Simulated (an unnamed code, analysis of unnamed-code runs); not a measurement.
**Cl_O (0) in a 72-atom cell of SiO2 (P3_221)**

One charge state (0) of a substitutional impurity in SiO2 (P3_221), run in a cell of 72 host atoms with 1 O taken out and 1 Cl put in.

Calculated with the unnamed code; plane-wave PAW DFT, PBE; relaxation and single points of a defect supercell.

## Step 1: The structure

The cell holds 72 atoms: 24 Si, 47 O and 1 Cl. Its edges and angles: a = 10.042 Å, b = 10.042 Å, c = 11.019 Å, α = 90.0°, β = 90.0°, γ = 120.0°. It derives from SiO2 (space group P3_221). Nearest the centre at fractional (0.293, 0.421, 0.436): Cl5 at 0.00 Å, Si11 at 1.63 Å, Si21 at 1.63 Å, O17 at 2.63 Å, O27 at 2.65 Å, O25 at 2.65 Å, O7 at 2.65 Å, O4 at 2.68 Å.

Structure file:

```xyz
72
Lattice="10.0416 0.0000 0.0000 -5.0208 8.6963 0.0000 0.0000 0.0000 11.0185" Properties=species:S:1:pos:R:3 pbc="T T T"
Si   -1.1961    2.0718    1.8364
Si    1.3143    2.2764    0.0000
Si    2.3923    0.0000    3.6728
O    -1.0719    3.2356    2.9687
Cl    0.8277    3.6586    4.8051
O     0.2442    1.8021    1.1323
O     1.4385    1.1125    4.3770
O     2.7546    2.5461    0.7042
O     3.3381    0.6895    2.5406
Si   -1.1961    2.0718    7.3457
Si    1.3143    2.2764    5.5093
Si    2.3923    0.0000    9.1821
O    -1.0719    3.2356    8.4779
O     0.8277    3.6586   10.3144
O     0.2442    1.8021    6.6415
O     1.4385    1.1125    9.8863
O     2.7546    2.5461    6.2134
O     3.3381    0.6895    8.0499
Si   -3.7066    6.4199    1.8364
Si   -1.1961    6.6245    0.0000
Si   -0.1181    4.3482    3.6728
O    -3.5823    7.5838    2.9687
O    -1.6827    8.0068    4.8051
O    -2.2662    6.1502    1.1323
O    -1.0719    5.4607    4.3770
O     0.2442    6.8943    0.7042
O     0.8277    5.0377    2.5406
Si   -3.7066    6.4199    7.3457
Si   -1.1961    6.6245    5.5093
Si   -0.1181    4.3482    9.1821
O    -3.5823    7.5838    8.4779
O    -1.6827    8.0068   10.3144
O    -2.2662    6.1502    6.6415
O    -1.0719    5.4607    9.8863
O     0.2442    6.8943    6.2134
O     0.8277    5.0377    8.0499
Si    3.8247    2.0718    1.8364
Si    6.3351    2.2764    0.0000
Si    7.4131    0.0000    3.6728
O     3.9489    3.2356    2.9687
O     5.8485    3.6586    4.8051
O     5.2650    1.8021    1.1323
O     6.4593    1.1125    4.3770
O     7.7754    2.5461    0.7042
O     8.3589    0.6895    2.5406
Si    3.8247    2.0718    7.3457
Si    6.3351    2.2764    5.5093
Si    7.4131    0.0000    9.1821
O     3.9489    3.2356    8.4779
O     5.8485    3.6586   10.3144
O     5.2650    1.8021    6.6415
O     6.4593    1.1125    9.8863
O     7.7754    2.5461    6.2134
O     8.3589    0.6895    8.0499
Si    1.3143    6.4199    1.8364
Si    3.8247    6.6245    0.0000
Si    4.9027    4.3482    3.6728
O     1.4385    7.5838    2.9687
O     3.3381    8.0068    4.8051
O     2.7546    6.1502    1.1323
O     3.9489    5.4607    4.3770
O     5.2650    6.8943    0.7042
O     5.8485    5.0377    2.5406
Si    1.3143    6.4199    7.3457
Si    3.8247    6.6245    5.5093
Si    4.9027    4.3482    9.1821
O     1.4385    7.5838    8.4779
O     3.3381    8.0068   10.3144
O     2.7546    6.1502    6.6415
O     3.9489    5.4607    9.8863
O     5.2650    6.8943    6.2134
O     5.8485    5.0377    8.0499
```

The host's dielectric constants go in as inputs: (2.49, 2.49, 2.52) for the electrons alone, (4.63, 4.63, 4.85) with the ions, from a response run on this crystal (DFPT, PBEsol) at that run's own cell.

The cell's shortest repeat is 10.0 Å.

The run is spin-polarised, with the moment locked to 1 μB.

## Step 2: Relaxation, PBE

Each atom starts 0.05 Å or so off its site in a random direction. Forces are taken at the zone centre alone. The electron count is odd, so at least one spin is unpaired; this run locks the moment at 1 μB.

Contents of q0_M1.relax_smeared/input.yaml:

```yaml
crystal:
  lattice:
    - [5.02081909, 0.0, 0.0]
    - [-2.51040954, 4.34815688, 0.0]
    - [0.0, 0.0, 5.50927426]
  atoms:
    - { symbol: Si, position: [0.0, 0.47647467, 0.33333333] }
    - { symbol: Si, position: [0.52352533, 0.52352533, 0.0] }
    - { symbol: Si, position: [0.47647467, 0.0, 0.66666667] }
    - { symbol: O, position: [0.15858011, 0.74413721, 0.53885049] }
    - { symbol: O, position: [0.5855571, 0.84141989, 0.87218382] }
    - { symbol: O, position: [0.25586279, 0.4144429, 0.20551716] }
    - { symbol: O, position: [0.4144429, 0.25586279, 0.79448284] }
    - { symbol: O, position: [0.84141989, 0.5855571, 0.12781618] }
    - { symbol: O, position: [0.74413721, 0.15858011, 0.46114951] }
  supercell: [2, 2, 2]
  defects: [{ substitution: { at: 4, symbol: Cl } }]
basis:
  ecutwfc: 420
  xc_grid: 2
hamiltonian:
  xc: pbe
  pseudopotentials: { kind: paw, paw: { folder: soft_1 } }
kpoints:
  mp_grid: { grid: [1, 1, 1] }
magnetization:
  spin_polarized: true
  initial_magnetization: 1
  spin_locking: { lock_magnetization: hard }
scf:
  occupations: { method: fermi_dirac, width: 0.01 }
  max_iter: 60
output:
  forces: true
  charged_corrections: { epsilon: [2.49, 2.49, 2.52], static_epsilon: [4.63, 4.63, 4.85] }
relax:
  f_tol: 0.01
  max_steps: 80
  random_displacement: { amplitude: 0.05, seed: 6290 }
checkpoint:
  write: "../q0_M1.relax_smeared.run"
  compress: false
  write_wavefunctions: true
  write_every: 100000
```

Launch:

```
> dft run input.yaml --threads 4 --pin off --max-ram 7536MiB --backend cpu --events-out ev --progress --plain --runs-dir out
```

Numbers of over 12 decimals in the logs are rounded to 6 here.

Output:

```text
[... repeated set-up lines and file paths are left out, and long positions are rounded to six places ...]
Engine: dft, aarch64-unknown-linux-gnu
Pseudopotentials: kind: paw
Pseudopotential: Si, paw, valence charge 4, recommended cutoff 420 eV (normal), soft_1/Si.paw
Pseudopotential: O, paw, valence charge 6, recommended cutoff 420 eV (normal), soft_1/O.paw
Pseudopotential: Cl, paw, valence charge 7, recommended cutoff 420 eV (normal), soft_1/Cl.paw
Functional definition: PBE
  parameter kappa = 0.804
  parameter beta = 0.066725
  exchange = pbe_x(kappa = kappa, mu = beta*pi^2/3)
  correlation = pbe_c(beta = beta)
Crystal: 72 atoms, lattice volume = 962.197 Å³
Basis set: ecut = 420 eV, 18793 PW (Γ), exchange–correlation on 144×144×150 points (8 copies of the dense FFT grid, shifted against one another)
Bands: 265, of which v1, the nominal top of the filled ones, is band 193 counted from 1 (192 counted from 0)
Symmetry: 1 space group operations
k-points: 1
Non-local potential: Si, projectors of the file, l = 0: 2, l = 1: 2, l = 2: 1
Non-local potential: O, projectors of the file, l = 0: 2, l = 1: 2, l = 2: 1
Non-local potential: Cl, projectors of the file, l = 0: 2, l = 1: 2, l = 2: 1
PAW form: soft (Blöchl's): semilocal exchange-correlation on the pseudo side does not see the compensation charge
PAW one-centre angular grid: Si, 110 points (default); XC on 64 Gauss nodes
PAW one-centre angular grid: O, 110 points (default); XC on 64 Gauss nodes
PAW one-centre angular grid: Cl, 110 points (default); XC on 64 Gauss nodes
Initial density: superposition of atomic densities (chi_scale 0.1, normalization cell, long waves kept (reshape's long-wave potential 0.22 eV rms))
Starting moments: Σ|m| = 1 μB on 72 of 72 sites
Initial wavefunctions: pseudopotential atomic-orbital guess
Functional: x = pbe(κ = 0.804, μ = 0.219515), c = pbe(β = 0.066725)
SCF iter   1: F=—  HF=-43113.756698 eV  |F-HF|=—  |Δ(HF+E_count)|=         —  Δρ=6.42e-2 (↑6.32e-2 ↓6.42e-2)  dr2=1.42e2  dr2_m=3.87e-3  M=1.000 μB ∫|m|=1.002 μB  β_m=0.30  ethr=3.10e-3  ⟨swp⟩=8.0  Hψ=2806  notcnv=0  defer=12
preconditioner: auto → Resta (q_TF=auto, 2.342 Å⁻¹)  ε∞=3.1  [insulator: Δε(μ)=0.216 eV  Ē_g=13.966 eV  σ=0.010 eV  W_gap=1.00  n_scr=212 (ndim 8)  ℏωp=20.4 eV  f_vac=0.011  D(μ)=0.00/eV (n_scr^D=0)  ε∞_Penn≈3.1]
spin=Collinear: Resta preconditioning applied to the charge; magnetization (m = ρ↑ − ρ↓) channel mixes plain (no charge-response kernel on spin).
SCF iter   2: F=—  HF=-43081.305021 eV  |F-HF|=—  |Δ(HF+E_count)|=    3.25e1  Δρ=3.00e-2 (↑3.00e-2 ↓2.96e-2)  dr2=3.30e1  dr2_m=1.53e-1  M=1.000 μB ∫|m|=1.028 μB  β_m=0.42  ethr=3.10e-3  ⟨swp⟩=3.0  Hψ=1398  notcnv=0  defer=133
SCF iter   3: F=—  HF=-43074.554687 eV  |F-HF|=—  |Δ(HF+E_count)|=    6.75e0  Δρ=1.33e-2 (↑1.33e-2 ↓1.27e-2)  dr2=4.57e0  dr2_m=6.75e-2  M=1.000 μB ∫|m|=1.068 μB  β_m=0.48  ethr=3.10e-3  ⟨swp⟩=3.5  Hψ=888  notcnv=0  defer=133
SCF iter   4: F=—  HF=-43074.239953 eV  |F-HF|=—  |Δ(HF+E_count)|=   3.15e-1  Δρ=8.38e-3 (↑8.38e-3 ↓6.55e-3)  dr2=1.69e0  dr2_m=5.47e-2  M=1.000 μB ∫|m|=1.059 μB  β_m=0.56  ethr=1.19e-3  ⟨swp⟩=3.5  Hψ=530  notcnv=0  defer=133
SCF iter   5: F=—  HF=-43074.315917 eV  |F-HF|=—  |Δ(HF+E_count)|=   7.60e-2  Δρ=2.25e-3 (↑2.25e-3 ↓9.49e-4)  dr2=1.72e-1  dr2_m=9.07e-3  M=1.000 μB ∫|m|=1.035 μB  β_m=0.68  ethr=4.38e-4  ⟨swp⟩=3.0  Hψ=807  notcnv=0  defer=133
SCF iter   6: F=—  HF=-43074.389651 eV  |F-HF|=—  |Δ(HF+E_count)|=   7.37e-2  Δρ=3.82e-3 (↑3.82e-3 ↓5.14e-4)  dr2=5.05e-1  dr2_m=3.11e-2  M=1.000 μB ∫|m|=1.068 μB  β_m=0.67  ethr=4.46e-5  ⟨swp⟩=3.5  Hψ=659  notcnv=0  defer=133  recentre
SCF iter   7: F=—  HF=-43074.363540 eV  |F-HF|=—  |Δ(HF+E_count)|=   2.61e-2  Δρ=2.30e-3 (↑2.30e-3 ↓2.82e-4)  dr2=1.82e-1  dr2_m=1.16e-2  M=1.000 μB ∫|m|=1.036 μB  β_m=0.64  ethr=4.46e-5  ⟨swp⟩=4.0  Hψ=697  notcnv=0  defer=133
SCF iter   8: F=—  HF=-43074.369816 eV  |F-HF|=—  |Δ(HF+E_count)|=   6.28e-3  Δρ=2.54e-3 (↑2.54e-3 ↓8.90e-5)  dr2=2.28e-1  dr2_m=1.43e-2  M=1.000 μB ∫|m|=1.045 μB  β_m=0.55  ethr=4.46e-5  ⟨swp⟩=3.0  Hψ=517  notcnv=0  defer=133
SCF iter   9: F=—  HF=-43074.364936 eV  |F-HF|=—  |Δ(HF+E_count)|=   4.88e-3  Δρ=1.53e-3 (↑1.53e-3 ↓6.91e-5)  dr2=8.46e-2  dr2_m=5.16e-3  M=1.000 μB ∫|m|=1.039 μB  β_m=0.69  ethr=4.46e-5  ⟨swp⟩=1.0  Hψ=397  notcnv=0  defer=133
SCF iter  10: F=—  HF=-43074.363155 eV  |F-HF|=—  |Δ(HF+E_count)|=   1.78e-3  Δρ=8.87e-5 (↑8.87e-5 ↓2.87e-5)  dr2=3.06e-4  dr2_m=1.66e-5  M=1.000 μB ∫|m|=1.036 μB  β_m=0.73  ethr=2.20e-5  ⟨swp⟩=2.0  Hψ=405  notcnv=0  defer=133
SCF iter  11: F=—  HF=-43074.362532 eV  |F-HF|=—  |Δ(HF+E_count)|=   6.23e-4  Δρ=1.73e-4 (↑1.73e-4 ↓1.10e-5)  dr2=9.97e-4  dr2_m=6.82e-5  M=1.000 μB ∫|m|=1.036 μB  β_m=0.73  ethr=7.95e-8  ⟨swp⟩=2.5  Hψ=834  notcnv=0  defer=133
SCF iter  12: F=—  HF=-43074.362528 eV  |F-HF|=—  |Δ(HF+E_count)|=   4.66e-6  Δρ=1.01e-4 (↑1.01e-4 ↓6.60e-6)  dr2=3.44e-4  dr2_m=2.25e-5  M=1.000 μB ∫|m|=1.036 μB  β_m=0.86  ethr=7.95e-8  ⟨swp⟩=2.0  Hψ=399  notcnv=0  defer=133
SCF iter  13: F=—  HF=-43074.362523 eV  |F-HF|=—  |Δ(HF+E_count)|=   4.29e-6  Δρ=1.85e-5 (↑1.85e-5 ↓3.70e-6)  dr2=1.19e-5  dr2_m=7.11e-7  M=1.000 μB ∫|m|=1.036 μB  β_m=0.86  ethr=7.95e-8  ⟨swp⟩=1.5  Hψ=398  notcnv=0  defer=133
SCF iter  14: F=—  HF=-43074.362524 eV  |F-HF|=—  |Δ(HF+E_count)|=   9.51e-7  Δρ=2.98e-6 (↑2.98e-6 ↓2.28e-6)  dr2=2.07e-7  dr2_m=2.77e-8  M=1.000 μB ∫|m|=1.036 μB  β_m=0.86  ethr=6.49e-10  ⟨swp⟩=3.0  Hψ=1796  notcnv=0
SCF iter  15: F=—  HF=-43074.362524 eV  |F-HF|=—  |Δ(HF+E_count)|=   9.02e-8  Δρ=7.20e-6 (↑7.20e-6 ↓1.17e-6)  dr2=1.36e-6  dr2_m=1.18e-7  M=1.000 μB ∫|m|=1.036 μB  β_m=0.86  ethr=5.37e-11  ⟨swp⟩=3.0  Hψ=1232  notcnv=0
SCF iter  16: F=—  HF=-43074.362524 eV  |F-HF|=—  |Δ(HF+E_count)|=   1.11e-7  Δρ=7.88e-6 (↑7.88e-6 ↓6.57e-7)  dr2=2.24e-6  dr2_m=1.32e-7  M=1.000 μB ∫|m|=1.036 μB  β_m=0.84  ethr=5.37e-11  ⟨swp⟩=4.0  Hψ=1456  notcnv=0
SCF iter  17: F=—  HF=-43074.362524 eV  |F-HF|=—  |Δ(HF+E_count)|=   1.69e-8  Δρ=5.69e-6 (↑5.69e-6 ↓1.24e-6)  dr2=1.02e-6  dr2_m=7.20e-8  M=1.000 μB ∫|m|=1.036 μB  β_m=0.74  ethr=5.37e-11  ⟨swp⟩=4.0  Hψ=1460  notcnv=0
SCF iter  18: F=—  HF=-43074.362524 eV  |F-HF|=—  |Δ(HF+E_count)|=   6.35e-9  Δρ=2.77e-6 (↑2.77e-6 ↓3.34e-7)  dr2=2.51e-7  dr2_m=1.77e-8  M=1.000 μB ∫|m|=1.036 μB  β_m=0.69  ethr=5.37e-11  ⟨swp⟩=3.0  Hψ=1091  notcnv=0
SCF iter  19: F=-43074.362524 eV  HF=-43074.362524 eV  |F-HF|=7.27e-9  |Δ(HF+E_count)|=   2.09e-9  Δρ=4.98e-7 (↑4.98e-7 ↓7.57e-8)  dr2=9.22e-9  dr2_m=5.35e-10  M=1.000 μB ∫|m|=1.036 μB  ethr=5.37e-11  ⟨swp⟩=3.0  Hψ=855  notcnv=0
[...]
relax step  18: F+E_penalty+E_count = -43086.53354294 eV  Δ(F+E_penalty+E_count) = -1.183e-1 eV  max|allowed force component| = 4.859e-1 eV/Å  Δτ_max = 0.2000 Å  (6 SCF iters, dr2 threshold 1.00e-4 eV, accepted)
relax step  19: F+E_penalty+E_count = -43086.46920267 eV  Δ(F+E_penalty+E_count) = +6.434e-2 eV  max|allowed force component| = 8.263e-1 eV/Å  Δτ_max = 0.2000 Å  (6 SCF iters, dr2 threshold 1.00e-4 eV, rejected (line search))
relax step  20: F+E_penalty+E_count = -43086.57095089 eV  Δ(F+E_penalty+E_count) = -3.741e-2 eV  max|allowed force component| = 4.023e-1 eV/Å  Δτ_max = 0.1000 Å  (10 SCF iters, accepted)
relax step  21: F+E_penalty+E_count = -43086.60004664 eV  Δ(F+E_penalty+E_count) = -2.910e-2 eV  max|allowed force component| = 1.317e-1 eV/Å  Δτ_max = 0.0969 Å  (6 SCF iters, dr2 threshold 1.00e-4 eV, accepted)
relax step  22: F+E_penalty+E_count = -43086.60653596 eV  Δ(F+E_penalty+E_count) = -6.489e-3 eV  max|allowed force component| = 3.756e-1 eV/Å  Δτ_max = 0.1500 Å  (8 SCF iters, dr2 threshold 1.86e-6 eV, accepted)
relax step  23: F+E_penalty+E_count = -43086.62628413 eV  Δ(F+E_penalty+E_count) = -1.975e-2 eV  max|allowed force component| = 9.610e-2 eV/Å  Δτ_max = 0.0531 Å  (6 SCF iters, dr2 threshold 1.51e-5 eV, accepted)
relax step  24: F+E_penalty+E_count = -43086.62976025 eV  Δ(F+E_penalty+E_count) = -3.476e-3 eV  max|allowed force component| = 3.546e-2 eV/Å  Δτ_max = 0.0239 Å  (7 SCF iters, dr2 threshold 6.05e-7 eV, accepted)
relax step  25: F+E_penalty+E_count = -43086.62738587 eV  Δ(F+E_penalty+E_count) = +2.374e-3 eV  max|allowed force component| = 1.194e-1 eV/Å  Δτ_max = 0.0636 Å  (8 SCF iters, rejected (line search))
relax step  26: F+E_penalty+E_count = -43086.63446797 eV  Δ(F+E_penalty+E_count) = -4.708e-3 eV  max|allowed force component| = 1.746e-2 eV/Å  Δτ_max = 0.0318 Å  (8 SCF iters, accepted)
relax step  27: F+E_penalty+E_count = -43086.63420791 eV  Δ(F+E_penalty+E_count) = +2.601e-4 eV  max|allowed force component| = 8.685e-2 eV/Å  Δτ_max = 0.0440 Å  (8 SCF iters, rejected (line search))
relax step  28: F+E_penalty+E_count = -43086.63595328 eV  Δ(F+E_penalty+E_count) = -1.485e-3 eV  max|allowed force component| = 1.546e-2 eV/Å  Δτ_max = 0.0209 Å  (8 SCF iters, accepted)
relax step  29: F+E_penalty+E_count = -43086.63636133 eV  Δ(F+E_penalty+E_count) = -4.080e-4 eV  max|allowed force component| = 2.247e-2 eV/Å  Δτ_max = 0.0210 Å  (8 SCF iters, accepted)
relax step  30: F+E_penalty+E_count = -43086.63653366 eV  Δ(F+E_penalty+E_count) = -1.723e-4 eV  max|allowed force component| = 2.433e-2 eV/Å  Δτ_max = 0.0077 Å  (6 SCF iters, dr2 threshold 3.96e-7 eV, accepted)
relax step  31: F+E_penalty+E_count = -43086.63659705 eV  Δ(F+E_penalty+E_count) = -6.338e-5 eV  max|allowed force component| = 2.067e-2 eV/Å  Δτ_max = 0.0073 Å  (5 SCF iters, dr2 threshold 5.92e-7 eV, accepted)
relax step  32: F+E_penalty+E_count = -43086.63666868 eV  Δ(F+E_penalty+E_count) = -7.163e-5 eV  max|allowed force component| = 5.207e-3 eV/Å  Δτ_max = 0.0022 Å  (5 SCF iters, dr2 threshold 3.09e-7 eV, accepted)
iter 1 solved again at ethr=1.63e-11 eV; its pass at ethr=3.10e-3 eV (dr2=6.29e-8 eV) is discarded
SCF iter   1: F=—  HF=-43086.636669 eV  |F-HF|=—  |Δ(HF+E_count)|=         —  Δρ=1.40e-6 (↑1.40e-6 ↓1.38e-6)  dr2=6.30e-8  dr2_m=2.11e-10  M=1.000 μB ∫|m|=1.046 μB  β_m=0.30  ethr=1.63e-11  ⟨swp⟩=1.0  Hψ=1472  notcnv=0  defer=131
SCF iter   2: F=-43086.636669 eV  HF=-43086.636669 eV  |F-HF|=1.56e-9  |Δ(HF+E_count)|=   5.15e-9  Δρ=8.92e-7 (↑8.92e-7 ↓8.81e-7)  dr2=2.71e-8  dr2_m=1.21e-10  M=1.000 μB ∫|m|=1.046 μB  ethr=1.63e-11  ⟨swp⟩=3.0  Hψ=1212  notcnv=0
SCF 33 converged in 2 iterations: F = -43086.636669 eV  dr2 = 2.71e-8
relax step  33: F+E_penalty+E_count = -43086.63666869 eV  Δ(F+E_penalty+E_count) = -1.212e-8 eV  max|allowed force component| = 5.207e-3 eV/Å  Δτ_max = 0.0000 Å  (2 SCF iters, accepted)
NSCF: frozen V_eff on 1 k-points
the band table was solved once a step of the walk had ended and its energy, with any forces and stress, was formed, with the checks that follow a solve (2589 applications of the Hamiltonian). They found nothing against the state; [...]
SCF converged after 2 iterations
Magnetization: 1.0000 μB (193.0000 up, 192.0000 down)
Absolute magnetization: 1.0472 μB (∫|ρ↑−ρ↓|, with the PAW one-centre terms)
Spin contamination: 0.0021 ħ² per cell (⟨S²⟩ above its minimum at these occupations)
Per-site moments (μB) at R_I (Å): [(7.810992665865163e-5, 0.669180), (4.5397931830772374e-5, 0.670920), (0.003326, 0.669274), [... 69 left out ...]
Free energy (F): -43086.636669 eV
Harris-Foulkes:  -43086.636669 eV  (|F-HF|=1.56e-9)
Internal energy: -43086.636669 eV  (E = F + TS)
E sigma→0 (E₀):  -43086.636669 eV
Fermi energy:    6.298669 (↑ 6.746258, ↓ 4.604926) eV
--- Per-component energies (eV) ---
  E_band       = -1768.238492
  E_kinetic    = 9291.227468
  E_local      = -23919.303647  (includes V_loc(G=0)·N_el)
  E_nonlocal   = 3012.922202
  E_hartree    = 8791.694789
  E_xc         = -4852.656178
  E_vxc        = -5590.868445  (∫ρ·V_xc dr)
  E_paw        = -20637.986973  (= ΣΔE_a)
  E_vpaw       = -2145.646829  (= ΣTr[D̂ρ^β])
  E_aug_tail   = 0.039270  (compensation charges beyond the density's cutoff)
  E_ewald      = -14772.573599
  E_smearing   = -0.000000  (= −TS)
  E_closure    = 0.000000  (closes the sum)
  Σ components = -43086.636669   (vs F -43086.636669, Δ=0.00e0)
--- Forces (eV/Å), atoms counted from 1 ---
  atom   1  Si    -0.00005461     0.00037869    -0.00082554
  atom   2  Si    -0.00237872    -0.00089457    -0.00075295
  [... 1 atom left out ...]
  atom   4  O     -0.00014835    -0.00028178    -0.00043199
  atom   5  Cl     0.00359375     0.00024010     0.00156866
  [... 1 atom left out ...]
  atom   7  O      0.00298075    -0.00364048    -0.00163281
  [... 3 atoms left out ...]
  atom  11  Si    -0.00051316     0.00294489     0.00034869
  [... 3 atoms left out ...]
  atom  15  O     -0.00109064    -0.00015226     0.00057267
  [... 1 atom left out ...]
  atom  17  O     -0.00088034     0.00047956    -0.00075176
  [... 3 atoms left out ...]
  atom  21  Si    -0.00460608     0.00060298    -0.00274716
  [... 3 atoms left out ...]
  atom  25  O      0.00159722     0.00321227     0.00425054
  [... 1 atom left out ...]
  atom  27  O      0.00248220     0.00520717    -0.00063043
  [... 8 atoms left out ...]
  atom  36  O     -0.00042075    -0.00107659    -0.00015378
  [... 36 atoms left out ...]
  max |Σ_I F_I| component: 2.14e-5 eV/Å
--- Band table (eV) ---
  k-point 0 ↑: bands = ["-17.1296", "-16.7591", "-16.6989", "-16.6920", [... 257 left out ...] "13.6151", "13.6300", "13.6812", "13.7378"]
  k-point 0 ↓: bands = ["-17.1272", "-16.7553", "-16.6978", "-16.6912", [... 257 left out ...] "13.6330", "13.6655", "13.6899", "13.7518"]
--- Relaxed structure (33 steps of the walk, 29 accepted, 0 SCFs on fresh bases) ---
  F+E_penalty+E_count = -43086.63666869 eV   max|allowed force component| = 5.207e-3 eV/Å
  atoms:
    - { symbol: Si, position: [-0.003726, 0.233962, 0.167091] }
    - { symbol: Si, position: [0.265223, 0.270913, 0.002328] }
    [... 1 atom left out ...]
    - { symbol: O, position: [0.078413, 0.362985, 0.275137] }
    - { symbol: Cl, position: [0.406693, 0.497313, 0.387099] }
    [... 1 atom left out ...]
    - { symbol: O, position: [0.189612, 0.109948, 0.408820] }
    [... 3 atoms left out ...]
    - { symbol: Si, position: [0.242489, 0.242196, 0.515276] }
    [... 3 atoms left out ...]
    - { symbol: O, position: [0.122264, 0.175928, 0.631761] }
    [... 1 atom left out ...]
    - { symbol: O, position: [0.415100, 0.280622, 0.561834] }
    [... 3 atoms left out ...]
    - { symbol: Si, position: [0.232549, 0.520577, 0.311335] }
    [... 3 atoms left out ...]
    - { symbol: O, position: [0.190468, 0.618813, 0.403728] }
    [... 1 atom left out ...]
    - { symbol: O, position: [0.323744, 0.608839, 0.189554] }
    [... 8 atoms left out ...]
    - { symbol: O, position: [0.370725, 0.571361, 0.727591] }
    [... 36 atoms left out ...]
```

It took 5.9 min on 4 threads of Arm Neoverse V2, shared host; peak memory 1.7 GiB.

Step by step (22 of 33):

| step | energy less that of the first step (eV) | largest force component (eV/Å) |
| --- | --- | --- |
| 1 | 0.0000 | 16.8570 |
| 3 | -10.9619 | 1.7677 |
| 4 | -11.4071 | 0.3528 |
| 6 | -11.6447 | 0.1992 |
| 7 | -11.6557 | 0.1486 |
| 9 | -11.6737 | 0.1598 |
| 10 | -11.6929 | 0.3237 |
| 12 | -11.7346 | 1.7148 |
| 13 | -11.8336 | 0.3917 |
| 15 | -11.9281 | 0.3381 |
| 16 | -12.0308 | 0.3569 |
| 18 | -12.1710 | 0.4859 |
| 19 | -12.1067 | 0.8263 |
| 21 | -12.2375 | 0.1317 |
| 22 | -12.2440 | 0.3756 |
| 24 | -12.2672 | 0.0355 |
| 25 | -12.2649 | 0.1194 |
| 27 | -12.2717 | 0.0868 |
| 28 | -12.2734 | 0.0155 |
| 30 | -12.2740 | 0.0243 |
| 31 | -12.2741 | 0.0207 |
| 33 | -12.2741 | 0.0052 |

Relaxation steps 12, 19, 25, 27 were tried and not accepted.

The atoms that moved most (Å, from the sites as typed, ahead of the random displacement, the mean shift of all atoms taken out):

| atom | dx | dy | dz | length |
| --- | --- | --- | --- | --- |
| Cl5 | 0.756 | 0.669 | -0.540 | 1.145 |
| O27 | -0.637 | 0.260 | -0.453 | 0.823 |
| O15 | 0.097 | -0.269 | 0.319 | 0.429 |
| O26 | 0.027 | 0.300 | -0.236 | 0.383 |
| Si21 | -0.163 | 0.182 | -0.243 | 0.345 |
| Si55 | -0.154 | 0.123 | -0.173 | 0.262 |
| O61 | 0.249 | -0.029 | 0.071 | 0.261 |
| Si11 | -0.098 | -0.167 | 0.168 | 0.257 |

The largest force component ends at 0.0052 eV/Å, within the tolerance of 0.01 eV/Å. The energy fell by 12.27 eV, counted from the randomly displaced start.

Neighbours of Cl5 at the end:

| atom | distance (Å) |
| --- | --- |
| Si21 | 2.054 |
| Si11 | 2.656 |
| O27 | 2.760 |
| O61 | 2.844 |
| O17 | 2.938 |
| O25 | 2.981 |
| O40 | 3.015 |
| O4 | 3.124 |

Among the bonds that opened: Si11–Cl5 1.63 to 2.66 Å.

[end of part 1 of 2]

[Logs are printed without paths, hosts, clocks, repeated set-up lines and the standing remarks that a program may print on its own settings, such as how far it seeks lower states.]

[Hosts, paths, dates, database ids (printed as entryN), source tags and the programs' standing remarks are cut or masked in the printed files.]

[A defect's name tells the site on which it was built; relaxed atoms can leave that site.]

[For some hosts the program warned that the k-mesh of the response run may be too coarse for force constants and the static dielectric constant; such warnings are not shown here.]
